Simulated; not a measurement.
# Charge state +1 of I_Cl in NaCl (Fm-3m)

How does the lattice of NaCl (Fm-3m) respond to I_Cl at charge +1, and which states lie at the filling edge? The model is a cell of 54 host atoms with 1 Cl taken out and 1 I put in.

Program: an electronic-structure code. Level of theory: plane-wave PAW DFT, PBEsol and HSE06; relaxation and single points of a defect supercell at fixed charge in a uniform background. Results are calculated unless marked as measured.

Report form: the programs' logs are mostly left out.

In doubt: the hybrid run may have settled on a false gap or state (step 3), so the values of those runs are not to be relied on; a hybrid run on one k-point (steps 3, 4), which bears on gaps, levels and energies.

**1. The structure**

The cell holds 54 atoms: 27 Na, 26 Cl and 1 I. Cell: a = 11.883 Å, b = 11.883 Å, c = 11.883 Å, α = 60.0°, β = 60.0°, γ = 60.0°. It derives from NaCl (space group Fm-3m). Nearest the centre at fractional (0.500, 0.500, 0.500): I28 at 0.00 Å, Na47 at 2.80 Å, Na51 at 2.80 Å, Na35 at 2.80 Å, Na33 at 2.80 Å, Na45 at 2.80 Å, Na29 at 2.80 Å, Cl10 at 3.96 Å. The cell carries charge +1.

As a file:

```xyz
54
Lattice="0.0000 8.4029 8.4029 8.4029 0.0000 8.4029 8.4029 8.4029 0.0000" Properties=species:S:1:pos:R:3 pbc="T T T"
Na    0.0000    0.0000    0.0000
Cl    2.8010    2.8010    2.8010
Na    2.8010    2.8010    0.0000
Cl    5.6019    5.6019    2.8010
Na    5.6019    5.6019    0.0000
Cl    8.4029    8.4029    2.8010
Na    2.8010    0.0000    2.8010
Cl    5.6019    2.8010    5.6019
Na    5.6019    2.8010    2.8010
Cl    8.4029    5.6019    5.6019
Na    8.4029    5.6019    2.8010
Cl   11.2038    8.4029    5.6019
Na    5.6019    0.0000    5.6019
Cl    8.4029    2.8010    8.4029
Na    8.4029    2.8010    5.6019
Cl   11.2038    5.6019    8.4029
Na   11.2038    5.6019    5.6019
Cl   14.0048    8.4029    8.4029
Na    0.0000    2.8010    2.8010
Cl    2.8010    5.6019    5.6019
Na    2.8010    5.6019    2.8010
Cl    5.6019    8.4029    5.6019
Na    5.6019    8.4029    2.8010
Cl    8.4029   11.2038    5.6019
Na    2.8010    2.8010    5.6019
Cl    5.6019    5.6019    8.4029
Na    5.6019    5.6019    5.6019
I     8.4029    8.4029    8.4029
Na    8.4029    8.4029    5.6019
Cl   11.2038   11.2038    8.4029
Na    5.6019    2.8010    8.4029
Cl    8.4029    5.6019   11.2038
Na    8.4029    5.6019    8.4029
Cl   11.2038    8.4029   11.2038
Na   11.2038    8.4029    8.4029
Cl   14.0048   11.2038   11.2038
Na    0.0000    5.6019    5.6019
Cl    2.8010    8.4029    8.4029
Na    2.8010    8.4029    5.6019
Cl    5.6019   11.2038    8.4029
Na    5.6019   11.2038    5.6019
Cl    8.4029   14.0048    8.4029
Na    2.8010    5.6019    8.4029
Cl    5.6019    8.4029   11.2038
Na    5.6019    8.4029    8.4029
Cl    8.4029   11.2038   11.2038
Na    8.4029   11.2038    8.4029
Cl   11.2038   14.0048   11.2038
Na    5.6019    5.6019   11.2038
Cl    8.4029    8.4029   14.0048
Na    8.4029    8.4029   11.2038
Cl   11.2038   11.2038   14.0048
Na   11.2038   11.2038   11.2038
Cl   14.0048   14.0048   14.0048
```

The host's dielectric constants go in as inputs: 2.56 for the electrons alone, 6.02 with the ions, from a response run on this crystal (DFPT, PBEsol) at that run's own cell.

The cell's shortest repeat is 11.9 Å.

The total moment is held at 1 μB.

**2. Geometry, PBEsol**

Each atom starts 0.05 Å or so off its site in a random direction: a symmetric start keeps its symmetry, and would miss off-centre moves and Jahn–Teller distortions. Forces are taken at one point at (¼, ¼, ¼). The cell holds 1 electron fewer than the neutral one, with a uniform background that keeps it neutral on the whole. The electron count is odd, so at least one spin is unpaired; this run locks the moment at 1 μB.

qp1_M1.relax/input.yaml

```yaml
crystal:
  lattice:
    - [0.0, 2.80096063, 2.80096063]
    - [2.80096063, 0.0, 2.80096063]
    - [2.80096063, 2.80096063, 0.0]
  atoms:
    - { symbol: Na, position: [0.0, 0.0, 0.0] }
    - { symbol: Cl, position: [0.5, 0.5, 0.5] }
  supercell: [3, 3, 3]
  defects: [{ substitution: { at: 27, symbol: I } }]
total_charge: 1
basis:
  ecutwfc: 420
  xc_grid: 2
hamiltonian:
  xc: pbesol
  pseudopotentials: { kind: paw, paw: { folder: soft_1 }, xc_functional: pbe }
kpoints:
  mp_grid: { grid: [1, 1, 1], shift: [0.25, 0.25, 0.25] }
magnetization:
  spin_polarized: true
  initial_magnetization: 1
  spin_locking: { lock_magnetization: hard }
scf:
  occupations: { method: fixed }
  max_iter: 80
output:
  forces: true
  charged_corrections:
    epsilon: 2.56
    static_epsilon: 6.02
    defect_position: [0.5, 0.5, 0.5]
relax:
  f_tol: 0.02
  max_steps: 60
  random_displacement: { amplitude: 0.05, seed: 3088 }
checkpoint:
  write: "../qp1_M1.relax.run"
  compress: false
  write_wavefunctions: true
  write_every: 100000
```

Run with:

```bash
dft run input.yaml --threads 8 --pin off --max-ram 18841MiB --backend cpu --events-out ev --progress --plain --runs-dir out
```

Elapsed: 3.3 min, on 8 threads of Arm Neoverse V2, shared host; peak memory 3.5 GiB.

Relaxation path:

```tsv
step	energy less that of the first step (eV)	largest force component (eV/Å)
1	0.0000	0.9599
2	-0.6683	0.2409
3	-0.7770	0.0383
4	-0.7780	0.0409
5	-0.7857	0.0249
6	-0.7893	0.0155
```

The atoms that moved most (Å, from the sites as typed, ahead of the random displacement, the mean shift of all atoms taken out):

```tsv
atom	dx	dy	dz	length
Na29	-0.095	-0.025	-0.274	0.291
Na51	0.094	0.023	0.273	0.290
Na35	0.265	-0.011	0.097	0.283
Na45	-0.263	0.011	-0.094	0.280
Na33	0.015	-0.241	-0.022	0.243
Na47	-0.011	0.241	0.025	0.242
Cl12	-0.096	-0.002	0.093	0.134
Cl44	0.090	0.004	-0.087	0.125
```

The largest force component ends at 0.0155 eV/Å, within the tolerance of 0.02 eV/Å. The energy fell by 0.79 eV, counted from the randomly displaced start.

Neighbours of I28 at the end:

```tsv
atom	distance (Å)
Na33	3.042
Na47	3.043
Na35	3.067
Na45	3.067
Na29	3.076
Na51	3.077
Cl12	3.826
Cl44	3.838
```

**3. Geometry, HSE06**

A change of functional changes the forces, most of all where a carrier localises, so the structure is relaxed again under HSE06.

The sampling is now the zone centre alone.

qp1_M1.hrelax/input.yaml

```yaml
crystal:
  checkpoint: "../qp1_M1.relax.run"
  host: checkpoint
total_charge: 1
basis:
  ecutwfc: 420
  xc_grid: 2
hamiltonian:
  xc: hse06
  pseudopotentials: { kind: paw, paw: { folder: soft_1 } }
kpoints:
  mp_grid: { grid: [1, 1, 1] }
magnetization:
  spin_polarized: true
  initial_magnetization: 1
  spin_locking: { lock_magnetization: hard }
scf:
  occupations: { method: fixed }
  max_iter: 80
output:
  forces: true
  charged_corrections:
    epsilon: 2.56
    static_epsilon: 6.02
    defect_position: [0.5, 0.5, 0.5]
relax:
  f_tol: 0.03
  max_steps: 40
  escape_saddle: false
checkpoint:
  read: "../qp1_M1.relax.run"
  write: "../qp1_M1.hrelax.run"
  compress: false
  write_wavefunctions: true
  write_every: 100000
```

Run time: 7.1 min. Hardware: 8 threads; peak memory 3.3 GiB.

The steps of the relaxation:

```tsv
step	energy less that of the first step (eV)	largest force component (eV/Å)
1	0.0000	0.1402
2	-0.0237	0.0312
3	-0.0266	0.0165
```

The atoms that moved most (Å):

```tsv
atom	dx	dy	dz	length
Cl44	0.049	0.002	-0.053	0.072
Cl12	-0.049	-0.003	0.051	0.071
Na45	-0.039	0.008	-0.018	0.043
Na35	0.039	-0.008	0.018	0.043
Na29	-0.018	0.000	-0.035	0.039
Na51	0.017	0.001	0.034	0.038
Na47	-0.007	0.026	-0.001	0.027
Na33	0.005	-0.026	-0.001	0.026
```

The largest force component ends at 0.0165 eV/Å, within the tolerance of 0.03 eV/Å. The energy fell by 0.03 eV.

Neighbours of I28 at the end:

```tsv
atom	distance (Å)
Na33	3.068
Na47	3.068
Na35	3.104
Na45	3.108
Na29	3.109
Na51	3.113
Cl12	3.753
Cl44	3.768
```

**4. Single point**

The energy is taken again at one point at (¼, ¼, ¼), on the same structure. This run also reports how far each state near the gap is spread, and the spin density at the nuclei.

The sampling is now one point at (¼, ¼, ¼).

qp1_M1.hybq/input.yaml

```yaml
crystal:
  checkpoint: "../qp1_M1.hrelax.run"
  host: checkpoint
total_charge: 1
basis:
  ecutwfc: 420
  xc_grid: 2
hamiltonian:
  xc: hse06
  pseudopotentials: { kind: paw, paw: { folder: soft_1 } }
kpoints:
  mp_grid: { grid: [1, 1, 1], shift: [0.25, 0.25, 0.25] }
magnetization:
  spin_polarized: true
  initial_magnetization: 1
  spin_locking: { lock_magnetization: hard }
scf:
  occupations: { method: fixed }
  max_iter: 80
output:
  forces: true
  charged_corrections:
    epsilon: 2.56
    static_epsilon: 6.02
    defect_position: [0.5, 0.5, 0.5]
  eigenvalues: true
  eigenstates: { localisation: true }
  populations: true
  efg: {}
  write_density: true
  write_potential: true
  volumetric_format: npy
checkpoint:
  read: "../qp1_M1.hrelax.run"
  write: "../qp1_M1.hybq.run"
  compress: false
  write_wavefunctions: false
  write_every: 100000
```

Elapsed: 9.4 min, on 8 threads; peak memory 5.7 GiB; 71 min of CPU time.

Under HSE06 at one point at (¼, ¼, ¼) the largest force component on this structure is 0.02 eV/Å.

States next to the filling edge at the first k-point, on the run's own zero (eigenstates.tsv). The participation number counts the atoms that a state is spread over, of 54; bands count from 0.

```tsv
spin	band	energy (eV)	occupation	participation	largest share on	share
down	214	0.259	1.00	23.5	Cl2	0.07
down	215	0.291	1.00	22.4	Cl2	0.06
down	216	0.367	1.00	22.4	Cl8	0.07
down	217	0.394	1.00	22.9	Cl52	0.07
down	218	0.444	1.00	6.4	I28	0.34
down	219	0.578	1.00	7.3	I28	0.31
down	220	1.567	0.00	2.4	I28	0.63
down	221	7.289	0.00	52.4	Na7	0.03
down	222	8.509	0.00	50.2	Na7	0.04
down	223	8.862	0.00	36.4	Na7	0.06
down	224	8.962	0.00	45.1	I28	0.05
up	215	0.249	1.00	20.1	Cl54	0.10
up	216	0.297	1.00	23.2	Cl52	0.07
up	217	0.326	1.00	17.4	I28	0.16
up	218	0.350	1.00	20.0	I28	0.13
up	219	0.416	1.00	27.0	Cl52	0.06
up	220	0.477	1.00	15.6	I28	0.16
up	221	7.282	0.00	52.3	Na7	0.03
up	222	8.496	0.00	48.7	Na7	0.04
up	223	8.820	0.00	34.8	I28	0.06
up	224	8.915	0.00	39.3	I28	0.07
up	225	8.978	0.00	48.6	I28	0.04
```

Under HSE06 at one point at (¼, ¼, ¼), the highest filled state is spin down, spread over 7 of 54 atoms, and the lowest empty one, 0.99 eV above it, is spin down, spread over 2 of 54 atoms.

Löwdin populations of the atoms near the centre, and their excess over far atoms of the same element, which can also hold differences between inequivalent host sites (the log counts sites from 0):

```tsv
atom	distance from the centre (Å)	electrons	excess
I28	0.00	16.989	-
Na47	3.07	8.303	0.016
Na33	3.07	8.303	0.016
Na35	3.11	8.304	0.017
Na45	3.11	8.304	0.017
Na29	3.11	8.304	0.018
Na51	3.11	8.304	0.017
Cl12	3.75	7.614	-0.057
```

The largest moments in the atoms' spheres: I28 0.52, Cl12 0.09, Cl44 0.09, Cl32 0.02, Cl24 0.02, Cl26 0.01 μB.

Contact couplings A = (2/3) μ0 ge μB gN μN ρs / (2S h), for each element's most abundant magnetic isotope:

```tsv
atom	isotope	distance from the centre (Å)	contact spin density (e/Å³)	A (MHz)
I28	127I	0.00	-1.02	-135.6
Cl12	35Cl	3.75	0.151	9.8
Cl44	35Cl	3.77	0.145	9.4
Na29	23Na	3.11	-0.0124	-2.2
Na33	23Na	3.07	-0.0124	-2.2
Na47	23Na	3.07	-0.0124	-2.2
Na51	23Na	3.11	-0.0122	-2.1
Na35	23Na	3.11	-0.0121	-2.1
Na45	23Na	3.11	-0.0118	-2.1
Cl32	35Cl	3.92	0.0263	1.7
```

Spin density in the ac plane at fractional y = 0.500, through the centre, with atoms of Cl and I within 0.45 Å of it.

Ten even steps from '0' (-0.02 e/Å³) to '9' (0.20 e/Å³), each cell a mean:
```
111111111111111111111111111111111
111111111111111111111111111111111
111232111111111111111111111111111
111233111111111111111111111111111
111111122111111111111111111111111
111111233111111111111111111111111
111111111110111111111111111111111
111111111001111111111111111111111
111111111111233311111111111111111
111111111112478631101111111111111
111111111111368951000111111111111
111111111111123661011111111111111
111111111111110029753111111111111
111111111111100126986211111111111
111111111111111114665211111111111
111111111111111111222111011111111
111111111111111111111100111111111
111111111111111111111101122111111
111111111111111111111111233111111
111111111111111111111111111111111
111111111111111111111111111233111
111111111111111111111111111122111
111111111111111111111111111111111
111111111111111111111111111111111
```
Columns run along a (11.9 Å), rows up along c (11.9 Å). Atoms in or near the plane, at fractional coordinates: Cl at (0.17, 0.16), Cl at (0.17, 0.50), Cl at (0.18, 0.82), Cl at (0.50, 0.17), I at (0.50, 0.50), Cl at (0.50, 0.83), Cl at (0.82, 0.18), Cl at (0.83, 0.50), Cl at (0.83, 0.84).

Valence density in the ac plane at fractional y = 0.500, through the centre, with atoms of Cl and I within 0.45 Å of it. It is the smooth field of the valence electrons, not physical close to the nuclei.

Values in units of 1e0 e/Å³, 13 rows by 16 columns, each cell a mean:
```
0.0 0.1 0.1 0.1 0.0 0.0 0.2 0.3 0.1 0.0 0.0 0.1 0.3 0.2 0.0 0.0
0.1 0.5 1.2 0.8 0.1 0.1 0.5 1.4 1.0 0.2 0.0 0.2 1.3 1.2 0.6 0.1
0.0 0.3 1.2 1.4 0.6 0.1 0.2 1.0 1.4 0.8 0.1 0.1 0.7 1.2 1.2 0.2
0.0 0.0 0.2 0.7 0.4 0.1 0.0 0.1 0.4 0.3 0.1 0.0 0.1 0.3 0.4 0.1
0.1 0.1 0.1 0.1 0.1 0.1 0.1 0.2 0.1 0.0 0.0 0.1 0.1 0.1 0.0 0.0
0.1 0.7 1.1 0.5 0.1 0.1 0.5 3.0 1.6 0.2 0.0 0.2 1.0 1.0 0.2 0.0
0.1 0.6 1.3 1.4 0.3 0.1 0.4 6.0 9.6 1.1 0.1 0.1 1.0 1.2 1.1 0.1
0.0 0.1 0.5 0.9 0.3 0.1 0.1 0.4 1.6 0.6 0.1 0.0 0.2 0.7 0.7 0.2
0.0 0.0 0.0 0.1 0.1 0.0 0.1 0.1 0.1 0.1 0.1 0.1 0.1 0.1 0.1 0.0
0.1 0.5 0.6 0.2 0.0 0.1 0.3 0.8 0.4 0.1 0.1 0.3 1.0 0.6 0.1 0.0
0.1 0.9 1.3 1.1 0.2 0.0 0.4 1.4 1.2 0.5 0.1 0.3 1.3 1.3 0.7 0.1
0.0 0.2 1.0 1.3 0.4 0.0 0.1 0.6 1.2 0.7 0.1 0.0 0.4 1.0 0.7 0.1
0.0 0.0 0.1 0.2 0.1 0.0 0.0 0.0 0.1 0.1 0.1 0.0 0.0 0.1 0.1 0.0
```
Columns run along a (11.9 Å), rows up along c (11.9 Å). Atoms in or near the plane, at fractional coordinates: Cl at (0.17, 0.16), Cl at (0.17, 0.50), Cl at (0.18, 0.82), Cl at (0.50, 0.17), I at (0.50, 0.50), Cl at (0.50, 0.83), Cl at (0.82, 0.18), Cl at (0.83, 0.50), Cl at (0.83, 0.84).

Electrostatic potential energy in the ac plane at fractional y = 0.500, through the centre, with atoms of Cl and I within 0.45 Å of it. With pseudopotentials it is smooth inside the atoms' cores, unlike the true potential.

Values in eV, 13 rows by 16 columns, each cell a mean:
```
  7   7   7   7   7   7   7   5   7   7   7   7   4   6   7   7
  7   0 -22  -9   7   7   2 -27 -17   5   7   6 -20 -27  -2   7
  7   4 -25 -35  -4   7   6 -17 -34  -8   7   7  -4 -29 -20   6
  7   7   5  -5   2   7   7   7   2   4   7   7   7   5   4   7
  7   7   7   8   7   6   4   3   6   7   8   7   7   7   7   7
  7  -4 -16   1   7   5 -11 -27 -15   4   7   6 -13 -13   5   7
  7  -3 -33 -29   4   7  -3 -22 -14 -17   6   7 -15 -36 -17   7
  7   7   0  -9   4   7   6  -3 -20 -14   4   7   6  -5  -5   7
  7   7   7   7   7   8   7   7   6   5   6   7   7   8   7   7
  7   2  -2   6   7   7   4  -6   3   7   7   4 -13  -3   7   7
  7  -9 -35 -19   6   7   2 -31 -31   0   8   5 -27 -35  -5   7
  7   5 -14 -22   3   7   7  -3 -20  -4   7   7   3 -13  -4   7
  7   7   7   6   7   7   7   7   7   7   7   7   7   7   7   7
```
Columns run along a (11.9 Å; values clipped at the 3rd and 97th percentile), rows up along c (11.9 Å). Atoms in or near the plane, at fractional coordinates: Cl at (0.17, 0.16), Cl at (0.17, 0.50), Cl at (0.18, 0.82), Cl at (0.50, 0.17), I at (0.50, 0.50), Cl at (0.50, 0.83), Cl at (0.82, 0.18), Cl at (0.83, 0.50), Cl at (0.83, 0.84).

From the caveats of place-levels on the HSE06 run of this state at one point at (¼, ¼, ¼), each cut to its opening words:

- charge +1 (1 μB): its energy less the host's errs by more the larger the cell: their exchange is not summed between the same points
- charge +1 (1 μB): how wide its charge is, is not read beside other atoms or cores, and a band state would take no correction
- charge +1 (1 μB): its alignment with the host at atomic sites is doubtful: the cell is too small to show whether the defect's potential has decayed: take a larger one
- charge +1 (1 μB): flagged: stability check not made

**5. What came out**

| Quantity | Value |
| --- | --- |
| charge | +1 |
| total moment | 1.00 μB, locked in the input |
| energy gained in the first finished relaxation of this state as set up | 0.79 eV, from the randomly displaced start |
| largest displacement from the ideal sites (HSE06) | 0.33 Å, counted against the far atoms |
| neighbours of I28 (HSE06) | Na 3.07, Na 3.07, Na 3.10, Na 3.11, Na 3.11, Na 3.11 Å |
| correction by place-levels, image charge and alignment (HSE06) | 0.51 eV |
| move of I28 off its site | 0.00 Å |
| highest filled state at the first k-point | spin down, spread over 7 of 54 atoms |
| lowest empty state at the first k-point | 0.99 eV above it, spin down, spread over 2 of 54 atoms |
| largest moment in an atom's sphere | 0.52 μB on I28, 0.0 Å from the centre |
| largest contact hyperfine coupling | -136 MHz (127I, I28) |

At charge +1 the cell relaxes by 0.79 eV from its start (a figure that depends in part on that start) in its first finished relaxation; after the last one (HSE06) atoms stand up to 0.33 Å from the ideal sites; at the first k-point the highest filled state is spread over 7 of 54 atoms and the lowest empty one lies 0.99 eV above it. place-levels (HSE06) holds charge +1 at 1 μB, and puts (+1/0) at 0.62 eV above the valence top, with a gap of 6.57 eV. The energy fell by 0.789 eV from the randomly displaced start; against the sites as typed, Na29 ends farthest off, by 0.29 Å, once the mean shift is taken out. Under HSE06, from the first step to the last the energy fell by 0.027 eV, and the largest move was 0.07 Å (Cl44 and 1 other atom alike). What this leaves open: one k-point off the zone centre stands for the whole zone; spin–orbit coupling, which can matter with heavy atoms, is left out.

[Logs are printed without paths, hosts, clocks, repeated set-up lines and the standing remarks that a program may print on its own settings, such as how far it seeks lower states.]

[Hosts, paths, dates, database ids (printed as entryN), source tags and the programs' standing remarks are cut or masked in the printed files.]

[A defect's name tells the site on which it was built; relaxed atoms can leave that site.]

[For some hosts the program warned that the k-mesh of the response run may be too coarse for force constants and the static dielectric constant; such warnings are not shown here.]
